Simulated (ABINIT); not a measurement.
# Quasiparticle gap of CaS (Oldhamite) in ABINIT, part 3 of 3

Wanted: ground state, empty states, screening and self-energy for CaS (Oldhamite).

ABINIT 10.8.3; PBE and many-body steps on it, plane waves. Known limits of the many-body steps: not at the basis limit; coarse k mesh.

So far. Step 4 (Empty states on the mesh, 4×4×4 mesh, 120 bands): On this mesh the gap is 2.353 eV. Step 5 (Screening, 4×4×4 mesh, 112 bands, screening to 163.3 eV): Local fields lower ε∞ by 15 %. On a Γ-centred mesh this coarse the value itself is usually too large, while a short band sum pulls it down.

The database entry behind the starting cell differs from later determinations by our own check (0.1 to 0.3 % short, probably kX units), so it need not match the best structure at ambient conditions.

## (6) Self-energy, 4×4×4 mesh, 112 bands, screening to 163.3 eV

The self-energy is evaluated for the states that the input lists, and the levels follow from it, in one-shot runs by the linearised quasiparticle equation.

This step: G0W0 on PBE, plane waves, norm-conserving pseudopotentials.

The input, run.abi:

```
acell 3*1.0 Angstrom
rprim 
  -0.000000000000 2.843000000000 2.843000000000
  2.843000000000 -0.000000000000 2.843000000000
  2.843000000000 2.843000000000 -0.000000000000
ntypat 2
znucl 20 16
natom 2
typat 1 2
xred 
  0.000000000000 0.000000000000 0.000000000000
  0.500000000000 0.500000000000 0.500000000000
pp_dirpath "pseudos"
pseudos "Ca.upf, S.upf"
ecut 28
ngkpt 4 4 4
nshiftk 1
shiftk 0 0 0
kptopt 1
chksymbreak 0
istwfk *1
occopt 1
irdwfk 1
optdriver 4
nband 112
gwcalctyp 0
ecutsigx 28
symsigma 1
nkptgw 2
kptgw 
  0.0000000000 0.0000000000 0.0000000000
  0.5000000000 0.5000000000 0.0000000000
bdgw 
  6 11
  7 10
ecuteps 6
irdscr 1
ppmodel 1
indata_prefix "in"
outdata_prefix "out"
tmpdata_prefix "tmp"
```

The run is started by

```bash
> OMP_NUM_THREADS=1 mpirun -n 4 abinit run.abi > log
```

Numbers of over 12 decimals in the logs are rounded to 6 here.

The program printed:

```text
.Version 10.8.3 of ABINIT. v10.8.2 released Aug 2026.

 Symmetries : space group Fm -3 m (#225); Bravais cF (face-center cubic)
[... echo of the input left out ...]
== DATASET  1 ==================================================================
-   mpi_nproc: 4, omp_nthreads: 1 (-1 if OMP is not activated)

--- !DatasetInfo
iteration_state: {dtset: 1, }
dimensions: {natom: 2, nkpt: 8, mband: 112, nsppol: 1, nspinor: 1, nspden: 1, mpw: 2209, }
cutoff_energies: {ecut:  28.0, pawecutdg:  -1.0, }
electrons: {nelect:   1.60000000E+01, charge:   0.00000000E+00, occopt:   1.00000000E+00, tsmear:   1.00000000E-02, }

 SIGMA: Calculation of the GW corrections

 Based on a program developped by R.W. Godby, V. Olevano, G. Onida, and L. Reining.
 Incorporated in ABINIT by V. Olevano, G.-M. Rignanese, and M. Torrent.
.Using double precision arithmetic ; gwpc =  8

[... cell and pseudopotentials left out ...]
--------------------------------------------------------------------------------

 ==== K-mesh for the wavefunctions ====
 Number of points in the irreducible wedge :     8
[... list of points left out ...]
 Together with 48 symmetry operations and time-reversal symmetry
 yields    64 points in the full Brillouin Zone.

 ==== Q-mesh for screening function ====
 Number of points in the irreducible wedge :     8
[... list of points left out ...]
 Together with 48 symmetry operations and time-reversal symmetry
 yields    64 points in the full Brillouin Zone.

 vcoul_init : cutoff-mode = AUXILIARY_FUNCTION
 q-points for optical limit:   1
     1)      0.000010    0.000020    0.000030
 setmesh: FFT mesh size selected  =    40x   40x   40
          total number of points  =        64000

 Number of electrons calculated from density =   16.0000; Expected =   16.0000
 average of density, n =  0.051590
 r_s =    1.6664
 omega_plasma =   21.9097 [eV]

 === KS Band Gaps ===
  >>>> For spin  1
   Minimum direct gap =   3.1624 [eV], located at k-point      :   0.5000  0.5000  0.0000
   Fundamental gap    =   2.3533 [eV], Top of valence bands at :   0.0000  0.0000  0.0000
                                       Bottom of conduction at :   0.5000  0.5000  0.0000
 SIGMA fundamental parameters:
 PLASMON POLE MODEL  1
 number of plane-waves for SigmaX                 2133
 number of plane-waves for SigmaC and W            229
 number of plane-waves for wavefunctions          2133
 number of bands                                   112
 number of independent spin polarizations            1
 number of spinorial components                      1
 number of k-points in IBZ                           8
 number of q-points in IBZ                           8
 number of symmetry operations                      48
 number of k-points in BZ                           64
 number of q-points in BZ                           64
 number of frequencies for dSigma/dE                 9
 frequency step for dSigma/dE [eV]                0.25
 number of omega for Sigma on real axis              0
 max omega for Sigma on real axis  [eV]           0.00
 zcut for avoiding poles [eV]                     0.10

 EPSILON^-1 parameters (SCR file):
 dimension of the eps^-1 matrix on file            229
 dimension of the eps^-1 matrix used               229
 number of plane-waves for wavefunctions          2133
 number of bands                                   112
 number of q-points in IBZ                           8
 number of frequencies                               2
 number of real frequencies                          1
 number of imag frequencies                          1

 matrix elements of self-energy operator (all in [eV])

 Perturbative Calculation

--- !SelfEnergy_ee
iteration_state: {dtset: 1, }
kpoint     : [   0.000,    0.000,    0.000, ]
spin       : 1
KS_gap     :    4.163
QP_gap     :    6.542
Delta_QP_KS:    2.379
data: !SigmaeeData |
     Band     E0 <VxcDFT>   SigX SigC(E0)      Z dSigC/dE  Sig(E)    E-E0       E
        6   4.216 -13.125 -16.180   1.747   0.783  -0.277 -14.149  -1.024   3.191
        7   4.216 -13.125 -16.180   1.747   0.783  -0.277 -14.149  -1.024   3.191
        8   4.216 -13.125 -16.180   1.747   0.783  -0.277 -14.149  -1.024   3.191
        9   8.379 -12.199  -6.191  -4.335   0.810  -0.235 -10.844   1.354   9.733
       10   8.379 -12.199  -6.191  -4.335   0.810  -0.235 -10.844   1.354   9.733
       11   8.379 -12.199  -6.191  -4.335   0.810  -0.235 -10.844   1.354   9.733

--- !SelfEnergy_ee
iteration_state: {dtset: 1, }
kpoint     : [   0.500,    0.500,    0.000, ]
spin       : 1
KS_gap     :    3.162
QP_gap     :    5.121
Delta_QP_KS:    1.959
data: !SigmaeeData |
     Band     E0 <VxcDFT>   SigX SigC(E0)      Z dSigC/dE  Sig(E)    E-E0       E
        7   3.407 -12.649 -16.057   1.975   0.781  -0.281 -13.768  -1.119   2.288
        8   3.407 -12.649 -16.057   1.975   0.781  -0.281 -13.768  -1.119   2.288
        9   6.569 -10.200  -5.414  -3.760   0.819  -0.221  -9.360   0.840   7.409
       10   9.816 -15.059  -8.130  -4.532   0.803  -0.245 -13.134   1.925  11.741

== END DATASET(S) ==============================================================
================================================================================

 -outvars: echo values of variables after computation  --------
           etotal      0.0000000000E+00
            nband         112
             nkpt           8
          spgroup         225
 [... the other variables as echoed above ...]

 Calculation completed.
```

Elapsed: 10 s, on 4 MPI ranks of Arm Neoverse V1, shared host; peak memory 0.73 GiB; 41 s of CPU time.

This step gave:

```yaml
g0w0_gap_on_the_points_computed: 4.218 eV
starting_gap_on_the_mesh: 2.353 eV
k_of_the_valence_top: 0, 0, 0
k_of_the_conduction_bottom: 0.5, 0.5, 0
z_at_the_valence_top: 0.783
z_at_the_conduction_bottom: 0.819
least_direct_g0w0_gap_on_the_computed_points: 5.121 eV
```

The gap on the mesh goes from 2.35 eV to 4.22 eV, a correction of +1.86 eV.

Limits: finite bands, cutoff and mesh; coarse k mesh. v1 is the top filled band, c1 the lowest empty one. The levels before and after the correction (eV, zero at the valence-band top of each column):

```csv
,conduction bottom,valence top
Kohn-Sham,2.35,0.00
G0W0,4.22,0.00
```

```csv
,level,energy (eV)
Kohn-Sham,Γ v3-v1,0.000
Kohn-Sham,Γ c1-c3,4.163
Kohn-Sham,(0.5 0.5 0) v2-v1,-0.809
Kohn-Sham,(0.5 0.5 0) c1,2.353
Kohn-Sham,(0.5 0.5 0) c2,5.600
G0W0,Γ v3-v1,0.000
G0W0,Γ c1-c3,6.542
G0W0,(0.5 0.5 0) v2-v1,-0.903
G0W0,(0.5 0.5 0) c1,4.218
G0W0,(0.5 0.5 0) c2,8.550
```

## (7) Where the time went

Times are wall times on 4 MPI ranks of Arm Neoverse V1, shared host, good to a factor of about two.

```csv
step,time,share,memory (GiB)
ground state,6.7 s,9 %,0.28
bands along the symmetry lines,13 s,17 %,0.26
empty states on the mesh,22 s,30 %,1.3
screening,21 s,29 %,0.68
self-energy,10 s,14 %,0.73
```

## (8) What came out

```json
{"PBE gap": "2.35 eV, indirect", "G0W0 gap on the mesh": "4.22 eV", "GW settings": "4×4×4 mesh, 112 bands, screening to 163.3 eV, Godby-Needs plasmon pole", "known limits": "not at the basis limit; coarse k mesh"}
```

**Reading.** G0W0 moves the gap on the mesh from 2.35 eV to 4.22 eV (+1.86 eV), with Z of 0.78 and 0.82 at the edges. Local fields lower the RPA ε∞ on this mesh from 5.90 to 5.04; a Γ-centred mesh this coarse tends to raise both, most where the direct gap is narrow, while a short band sum lowers them. Only 2 of the mesh's irreducible points were corrected, so a valley elsewhere could overtake. Bands and cutoff are finite, so the gap is not at the basis limit. The miss can reach some tenths of an eV and take either sign; the mesh is an error of its own. In the G0W0 run levels were corrected at 2 k points alone, so a gap called «on the mesh» is the least over those, and an edge elsewhere would be missed. The 4×4×4 mesh is coarse for this cell, which bears on the long-range parts of exchange and screening.

[Paths, hosts, dates, memory and timing lines, banners, echoed tables and standing remarks are left out of the program output.]

[Logs are printed without paths, hosts, clocks, repeated set-up lines and the standing remarks that a program may print on its own settings, such as how far it seeks lower states.]

[Runs of the session that timed out or met a known fault of the program may be left out.]

[Hosts, paths, dates, database ids (printed as entryN), source tags and the programs' standing remarks are cut or masked in the printed files.]

[G0W0 gaps are taken among the corrected bands and points alone; a level outside them can change the order at an edge.]

[Where the unnamed code stands beside ABINIT at settings called matched, ABINIT's density can come from a denser mesh and the files from another edition; pairs whose starting gaps differed by over 0.03 eV were left out, so agreement reads better than it is.]
